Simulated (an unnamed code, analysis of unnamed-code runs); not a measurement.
# BP (F-43m): P_B, q = +2

Wanted: the geometry of P_B at charge +2 in BP (F-43m), and the states that it brings. We take a cell of 64 host atoms with 1 B taken out and 1 P put in.

Calculated with the unnamed code; plane-wave PAW DFT, LDA; relaxation and single points of a defect supercell at fixed charge in a uniform background.

## Step 1: The structure

The cell holds 64 atoms: 31 B and 33 P. Its edges and angles: a = 8.981 Å, b = 8.981 Å, c = 8.981 Å, α = 90.0°, β = 90.0°, γ = 90.0°. It derives from BP (space group F-43m). Nearest the centre at fractional (0.500, 0.500, 0.500): P57 at 0.00 Å, P8 at 1.94 Å, P53 at 1.94 Å, P31 at 1.94 Å, P46 at 1.94 Å, B27 at 3.18 Å, B19 at 3.18 Å, B12 at 3.18 Å. The cell carries charge +2.

Known beforehand: the electronic dielectric constant, 9.30, and the static one, 9.45, computed on the host (DFPT, PBEsol, on the LDA cell), and a cell off the functional's own equilibrium shifts the ionic part.

The cell's shortest repeat is 9.0 Å.

## Step 2: Relaxation, LDA

Random displacements of about 0.05 Å break the site symmetry at the start, so that the relaxation can reach a distorted minimum if there is one. Forces are taken at the zone centre alone. The cell holds 2 electrons fewer than the neutral one, with a uniform background that keeps it neutral on the whole.

Contents of qp2.relax_smeared/input.yaml:

```yaml
crystal:
  lattice:
    - [8.98063008, 0.0, 0.0]
    - [0.0, 0.0, -8.98063008]
    - [0.0, 8.98063008, 0.0]
  atoms:
    - { symbol: B, position: [0.0, 0.0, 0.0] }
    - { symbol: B, position: [0.0, 0.25, 0.25] }
    - { symbol: B, position: [0.25, 0.0, 0.25] }
    - { symbol: B, position: [0.25, 0.25, 0.0] }
    - { symbol: P, position: [0.125, 0.125, 0.375] }
    - { symbol: P, position: [0.125, 0.375, 0.125] }
    - { symbol: P, position: [0.375, 0.125, 0.125] }
    - { symbol: P, position: [0.375, 0.375, 0.375] }
    - { symbol: B, position: [0.0, 0.0, 0.5] }
    - { symbol: B, position: [0.0, 0.25, 0.75] }
    - { symbol: B, position: [0.25, 0.0, 0.75] }
    - { symbol: B, position: [0.25, 0.25, 0.5] }
    - { symbol: P, position: [0.125, 0.125, 0.875] }
    - { symbol: P, position: [0.125, 0.375, 0.625] }
    - { symbol: P, position: [0.375, 0.125, 0.625] }
    - { symbol: P, position: [0.375, 0.375, 0.875] }
    - { symbol: B, position: [0.0, 0.5, 0.0] }
    - { symbol: B, position: [0.0, 0.75, 0.25] }
    - { symbol: B, position: [0.25, 0.5, 0.25] }
    - { symbol: B, position: [0.25, 0.75, 0.0] }
    - { symbol: P, position: [0.125, 0.625, 0.375] }
    - { symbol: P, position: [0.125, 0.875, 0.125] }
    - { symbol: P, position: [0.375, 0.625, 0.125] }
    - { symbol: P, position: [0.375, 0.875, 0.375] }
    - { symbol: B, position: [0.0, 0.5, 0.5] }
    - { symbol: B, position: [0.0, 0.75, 0.75] }
    - { symbol: B, position: [0.25, 0.5, 0.75] }
    - { symbol: B, position: [0.25, 0.75, 0.5] }
    - { symbol: P, position: [0.125, 0.625, 0.875] }
    - { symbol: P, position: [0.125, 0.875, 0.625] }
    - { symbol: P, position: [0.375, 0.625, 0.625] }
    - { symbol: P, position: [0.375, 0.875, 0.875] }
    - { symbol: B, position: [0.5, 0.0, 0.0] }
    - { symbol: B, position: [0.5, 0.25, 0.25] }
    - { symbol: B, position: [0.75, 0.0, 0.25] }
    - { symbol: B, position: [0.75, 0.25, 0.0] }
    - { symbol: P, position: [0.625, 0.125, 0.375] }
    - { symbol: P, position: [0.625, 0.375, 0.125] }
    - { symbol: P, position: [0.875, 0.125, 0.125] }
    - { symbol: P, position: [0.875, 0.375, 0.375] }
    - { symbol: B, position: [0.5, 0.0, 0.5] }
    - { symbol: B, position: [0.5, 0.25, 0.75] }
    - { symbol: B, position: [0.75, 0.0, 0.75] }
    - { symbol: B, position: [0.75, 0.25, 0.5] }
    - { symbol: P, position: [0.625, 0.125, 0.875] }
    - { symbol: P, position: [0.625, 0.375, 0.625] }
    - { symbol: P, position: [0.875, 0.125, 0.625] }
    - { symbol: P, position: [0.875, 0.375, 0.875] }
    - { symbol: B, position: [0.5, 0.5, 0.0] }
    - { symbol: B, position: [0.5, 0.75, 0.25] }
    - { symbol: B, position: [0.75, 0.5, 0.25] }
    - { symbol: B, position: [0.75, 0.75, 0.0] }
    - { symbol: P, position: [0.625, 0.625, 0.375] }
    - { symbol: P, position: [0.625, 0.875, 0.125] }
    - { symbol: P, position: [0.875, 0.625, 0.125] }
    - { symbol: P, position: [0.875, 0.875, 0.375] }
    - { symbol: P, position: [0.5, 0.5, 0.5] }
    - { symbol: B, position: [0.5, 0.75, 0.75] }
    - { symbol: B, position: [0.75, 0.5, 0.75] }
    - { symbol: B, position: [0.75, 0.75, 0.5] }
    - { symbol: P, position: [0.625, 0.625, 0.875] }
    - { symbol: P, position: [0.625, 0.875, 0.625] }
    - { symbol: P, position: [0.875, 0.625, 0.625] }
    - { symbol: P, position: [0.875, 0.875, 0.875] }
  host:
    repeats: [2, 2, 2]
    atoms:
      - { symbol: B, position: [0.0, 0.0, 0.0] }
      - { symbol: B, position: [0.0, 0.5, 0.5] }
      # ... 6 more atoms of the perfect host
total_charge: 2
basis:
  ecutwfc: 420
  xc_grid: 2
hamiltonian:
  xc: lda
kpoints:
  mp_grid: { grid: [1, 1, 1] }
scf:
  occupations: { method: fermi_dirac, width: 0.01 }
  max_iter: 80
output:
  forces: true
  charged_corrections:
    epsilon: 9.3
    static_epsilon: 9.45
    defect_position: [0.5, 0.5, 0.5]
relax:
  f_tol: 0.01
  max_steps: 80
  random_displacement: { amplitude: 0.05, seed: 1362 }
checkpoint:
  write: "../qp2.relax_smeared.run"
  compress: false
  write_wavefunctions: true
  write_every: 100000
```

The run is started by

```
$ dft run input.yaml --threads 4 --pin off --max-ram 7536MiB --backend cpu --events-out ev --progress --plain --runs-dir out
```

Numbers of over 12 decimals in the logs are rounded to 6 here.

The program printed:

```text
[... repeated set-up lines and file paths are left out, and long positions are rounded to six places ...]
Engine: dft, aarch64-unknown-linux-gnu
Pseudopotentials: kind: paw
Pseudopotential: B, paw, valence charge 3, recommended cutoff 420 eV (normal), B.paw
Pseudopotential: P, paw, valence charge 5, recommended cutoff 420 eV (normal), P.paw
Functional definition: SPW92
  exchange = slater_x
  correlation = pw_c
Crystal: 64 atoms, lattice volume = 724.303 Å³
Basis set: ecut = 420 eV, 14147 PW (Γ), exchange–correlation on 128×128×128 points (8 copies of the dense FFT grid, shifted against one another)
Bands: 192, of which v1, the nominal top of the filled ones, is band 128 counted from 1 (127 counted from 0)
Symmetry: 1 space group operations
k-points: 1
Non-local potential: B, projectors of the file, l = 0: 2, l = 1: 2, l = 2: 1
Non-local potential: P, projectors of the file, l = 0: 2, l = 1: 2, l = 2: 2
PAW form: soft (Blöchl's): semilocal exchange-correlation on the pseudo side does not see the compensation charge
PAW frozen core: B, regenerated for the run's functional, and the local potential with it (the file was generated under x = pbe(κ = 0.804, μ = 0.219515), c = pbe(β = 0.066725))
PAW frozen core: P, regenerated for the run's functional, and the local potential with it (the file was generated under x = pbe(κ = 0.804, μ = 0.219515), c = pbe(β = 0.066725))
PAW one-centre angular grid: B, 110 points (default); XC on 64 Gauss nodes
PAW one-centre angular grid: P, 110 points (default); XC on 64 Gauss nodes
Initial density: superposition of atomic densities (neutral atoms scaled as one to the charged cell's electrons: chi_scale 0, normalization atom), corrected by the library's trained network
Initial wavefunctions: pseudopotential atomic-orbital guess
Functional: x = slater, c = lda
SCF iter   1: F=—  HF=-28635.115927 eV  |F-HF|=—  |Δ(HF+E_count)|=         —  Δρ=6.56e-3  dr2=8.98e-1  ethr=1.77e-3  ⟨swp⟩=9.0  Hψ=1042  notcnv=0  defer=27
preconditioner: auto → Resta (q_TF=auto, 2.294 Å⁻¹)  ε∞=5.2  [insulator: Δε(μ)=0.831 eV  Ē_g=10.776 eV  σ=0.010 eV  W_gap=1.00  n_scr=146 (ndim 8)  ℏωp=22.1 eV  f_vac=0.000  D(μ)=0.00/eV (n_scr^D=0)  ε∞_Penn≈5.2]
SCF iter   2: F=—  HF=-28634.934250 eV  |F-HF|=—  |Δ(HF+E_count)|=   1.82e-1  Δρ=3.53e-3  dr2=1.16e-1  ethr=3.51e-4  ⟨swp⟩=3.0  Hψ=265  notcnv=0  defer=56
SCF iter   3: F=—  HF=-28634.891349 eV  |F-HF|=—  |Δ(HF+E_count)|=   4.29e-2  Δρ=9.39e-4  dr2=8.93e-3  ethr=4.52e-5  ⟨swp⟩=3.0  Hψ=228  notcnv=0  defer=58
SCF iter   4: F=—  HF=-28634.888116 eV  |F-HF|=—  |Δ(HF+E_count)|=   3.23e-3  Δρ=1.81e-4  dr2=2.94e-4  ethr=3.49e-6  ⟨swp⟩=2.0  Hψ=268  notcnv=0  defer=58
SCF iter   5: F=—  HF=-28634.888705 eV  |F-HF|=—  |Δ(HF+E_count)|=   5.88e-4  Δρ=6.58e-5  dr2=3.42e-5  ethr=1.15e-7  ⟨swp⟩=2.0  Hψ=276  notcnv=0  defer=58
SCF iter   6: F=-28634.888702 eV  HF=-28634.888702 eV  |F-HF|=7.99e-7  |Δ(HF+E_count)|=   2.14e-6  Δρ=1.12e-5  dr2=1.33e-6  ethr=9.77e-10  ⟨swp⟩=4.0  Hψ=710  notcnv=0
SCF 1 converged in 6 iterations: F = -28634.888702 eV  dr2 = 1.33e-6
  greatest PAW one-centre occupation: 0.796 electrons in one spin orbital (limit 2), on the P atom at site 56 (counted from 0), in its partial waves of l = 0
relax step   1: F+E_penalty+E_count = -28634.88870165 eV  Δ(F+E_penalty+E_count) = +0.000e0 eV  max|allowed force component| = 5.020e0 eV/Å  Δτ_max = 0.0000 Å  (6 SCF iters, dr2 threshold 2.50e-6 eV, accepted)
[... the SCF cycles and remarks between the steps are left out from here to the last step ...]
relax step   2: F+E_penalty+E_count = -28638.79822718 eV  Δ(F+E_penalty+E_count) = -3.910e0 eV  max|allowed force component| = 9.972e-1 eV/Å  Δτ_max = 0.1959 Å  (5 SCF iters, dr2 threshold 1.00e-4 eV, accepted)
relax step   3: F+E_penalty+E_count = -28639.35015120 eV  Δ(F+E_penalty+E_count) = -5.519e-1 eV  max|allowed force component| = 4.224e-2 eV/Å  Δτ_max = 0.0526 Å  (5 SCF iters, dr2 threshold 6.21e-5 eV, accepted)
relax step   4: F+E_penalty+E_count = -28639.35015232 eV  Δ(F+E_penalty+E_count) = -1.118e-6 eV  max|allowed force component| = 4.235e-2 eV/Å  Δτ_max = 0.0000 Å  (3 SCF iters, accepted)
relax step   5: F+E_penalty+E_count = -28639.35084285 eV  Δ(F+E_penalty+E_count) = -6.905e-4 eV  max|allowed force component| = 6.190e-3 eV/Å  Δτ_max = 0.0031 Å  (4 SCF iters, dr2 threshold 1.12e-7 eV, accepted)
iter 1 solved again at ethr=2.83e-11 eV; its pass at ethr=3.10e-3 eV (dr2=7.24e-8 eV) is discarded
SCF iter   1: F=—  HF=-28639.350843 eV  |F-HF|=—  |Δ(HF+E_count)|=         —  Δρ=3.24e-6  dr2=7.24e-8  ethr=2.83e-11  ⟨swp⟩=1.0  Hψ=534  notcnv=0  defer=58
SCF iter   2: F=-28639.350843 eV  HF=-28639.350843 eV  |F-HF|=5.65e-9  |Δ(HF+E_count)|=   5.30e-9  Δρ=1.95e-6  dr2=2.62e-8  ethr=2.83e-11  ⟨swp⟩=3.0  Hψ=433  notcnv=0
SCF 6 converged in 2 iterations: F = -28639.350843 eV  dr2 = 2.62e-8
relax step   6: F+E_penalty+E_count = -28639.35084285 eV  Δ(F+E_penalty+E_count) = -9.051e-9 eV  max|allowed force component| = 6.189e-3 eV/Å  Δτ_max = 0.0000 Å  (2 SCF iters, accepted)
NSCF: frozen V_eff on 1 k-points
the band table was solved once a step of the walk had ended and its energy, with any forces and stress, was formed, with the checks that follow a solve (1097 applications of the Hamiltonian). They found nothing against the state; [...]
SCF converged after 2 iterations
Free energy (F): -28639.350843 eV
Harris-Foulkes:  -28639.350843 eV  (|F-HF|=5.65e-9)
Internal energy: -28639.350843 eV  (E = F + TS)
E sigma→0 (E₀):  -28639.350843 eV
Fermi energy:    9.989666 eV
--- Per-component energies (eV) ---
  E_band       = 779.698151
  E_kinetic    = 3987.575884
  E_local      = -2190.364454  (includes V_loc(G=0)·N_el)
  E_nonlocal   = 1521.733454
  E_hartree    = 540.717306
  E_xc         = -3055.189881
  E_vxc        = -3246.618601  (∫ρ·V_xc dr)
  E_paw        = -20076.059801  (= ΣΔE_a)
  E_vpaw       = -374.062766  (= ΣTr[D̂ρ^β])
  E_aug_tail   = -0.000011  (compensation charges beyond the density's cutoff)
  E_ewald      = -9373.056802
  E_core_change = 5.293462  (= ΣΔE_core)
  E_smearing   = -0.000000  (= −TS)
  E_closure    = -0.000000  (closes the sum)
  E_deformation_potential = 33.827868  (in the stress; not in F)
  Σ components = -28639.350843   (vs F -28639.350843, Δ=0.00e0)
--- Forces (eV/Å), atoms counted from 1 ---
  atom   1  B      0.00001949     0.00043668     0.00010519
  atom   2  B     -0.00150407     0.00022088     0.00061600
  [... 5 atoms left out ...]
  atom   8  P     -0.00296440    -0.00078628     0.00430661
  [... 3 atoms left out ...]
  atom  12  B      0.00003927    -0.00070646    -0.00028547
  [... 6 atoms left out ...]
  atom  19  B      0.00270623     0.00224194    -0.00176053
  [... 7 atoms left out ...]
  atom  27  B      0.00026650    -0.00026279     0.00042146
  [... 3 atoms left out ...]
  atom  31  P     -0.00130712     0.00288913    -0.00114946
  [... 10 atoms left out ...]
  atom  42  B     -0.00195471     0.00019135     0.00022239
  [... 1 atom left out ...]
  atom  44  B     -0.00126613    -0.00233987    -0.00144946
  [... 1 atom left out ...]
  atom  46  P     -0.00076326     0.00261583     0.00087112
  [... 6 atoms left out ...]
  atom  53  P     -0.00023941     0.00041698    -0.00150137
  [... 3 atoms left out ...]
  atom  57  P      0.00618916    -0.00433189    -0.00283166
  [... 7 atoms left out ...]
  max |Σ_I F_I| component: 1.73e-5 eV/Å
--- Charged-cell corrections in eV (Makov–Payne, q = +2.000 e, ε = 9.450) ---
  F (periodic)     = -28639.350843  (uncorrected; the corrections below are reported, never added to it)
  E_corr1          = +0.962827  (monopole, q²α_M/2εL)
  F Makov-Payne    = -28638.388016  (F + E_corr1; no measured alignment; for a localised charge, not one spread in a band: unchecked)
  no potential alignment in this run, which stands beside a crystal: run the host's input off dft write-host-input, and read the two finished runs by dft place-levels (neither reads a slab, a wire or a sheet, whose cell leaves a vacuum)
--- Band table (eV) ---
  k-point 0: bands = ["-6.4484", "-5.3097", "-4.6500", "-4.6498", [... 184 left out ...] "16.1775", "16.1776", "16.1822", "16.2426"]
--- Relaxed structure (6 steps of the walk, 6 accepted, 0 SCFs on fresh bases) ---
  F+E_penalty+E_count = -28639.35084285 eV   max|allowed force component| = 6.189e-3 eV/Å
  atoms:
    - { symbol: B, position: [-1.6298569342446397e-5, -9.51115864545004e-5, -0.000272] }
    - { symbol: B, position: [-0.000238, 0.249647, 0.249461] }
    [... 5 atoms left out ...]
    - { symbol: P, position: [0.362063, 0.361985, 0.361793] }
    [... 3 atoms left out ...]
    - { symbol: B, position: [0.247316, 0.247232, 0.501212] }
    [... 6 atoms left out ...]
    - { symbol: B, position: [0.247294, 0.501376, 0.247039] }
    [... 7 atoms left out ...]
    - { symbol: B, position: [0.247312, 0.498440, 0.752412] }
    [... 3 atoms left out ...]
    - { symbol: P, position: [0.362064, 0.637837, 0.637661] }
    [... 10 atoms left out ...]
    - { symbol: B, position: [0.498548, 0.247237, 0.752399] }
    [... 1 atom left out ...]
    - { symbol: B, position: [0.752673, 0.247224, 0.498274] }
    [... 1 atom left out ...]
    - { symbol: P, position: [0.637915, 0.361997, 0.637632] }
    [... 6 atoms left out ...]
    - { symbol: P, position: [0.637898, 0.637802, 0.361834] }
    [... 3 atoms left out ...]
    - { symbol: P, position: [0.499921, 0.499885, 0.499748] }
    [... 7 atoms left out ...]
```

It took 16 s on 4 threads of Arm Neoverse V1, shared host; peak memory 0.7 GiB.

The steps of the relaxation:

```
step  energy less that of the first step (eV)  largest force component (eV/Å)
   1                                   0.0000                          5.0203
   2                                  -3.9095                          0.9972
   3                                  -4.4614                          0.0422
   4                                  -4.4614                          0.0423
   5                                  -4.4621                          0.0062
   6                                  -4.4621                          0.0062
```

The atoms that moved most (Å, from the sites as typed, ahead of the random displacement, the mean shift of all atoms taken out):

```
atom      dx      dy      dz  length
 P31  -0.116   0.116  -0.116   0.201
  P8  -0.116  -0.116   0.116   0.201
 P46   0.116   0.116   0.116   0.201
 P53   0.116  -0.116  -0.116   0.201
 B19  -0.024  -0.024  -0.013   0.037
 B34   0.013  -0.024   0.024   0.037
 B28  -0.024  -0.013  -0.024   0.037
 B44   0.024  -0.013   0.024   0.037
```

The largest force component ends at 0.0062 eV/Å, within the tolerance of 0.01 eV/Å. The energy fell by 4.46 eV, counted from the randomly displaced start.

Neighbours of P57 at the end:

```
atom  distance (Å)
  P8         2.145
 P31         2.145
 P46         2.145
 P53         2.146
 B12         3.209
 B27         3.209
 B42         3.209
 B28         3.209
 B19         3.209
 B58         3.209
 B34         3.209
 B59         3.209
 B50         3.209
 B44         3.210
 B60         3.210
 B51         3.210
```

[end of part 1 of 2]

[Logs are printed without paths, hosts, clocks, repeated set-up lines and the standing remarks that a program may print on its own settings, such as how far it seeks lower states.]

[Hosts, paths, dates, database ids (printed as entryN), source tags and the programs' standing remarks are cut or masked in the printed files.]

[A defect's name tells the site on which it was built; relaxed atoms can leave that site.]

[For some hosts the program warned that the k-mesh of the response run may be too coarse for force constants and the static dielectric constant; such warnings are not shown here.]
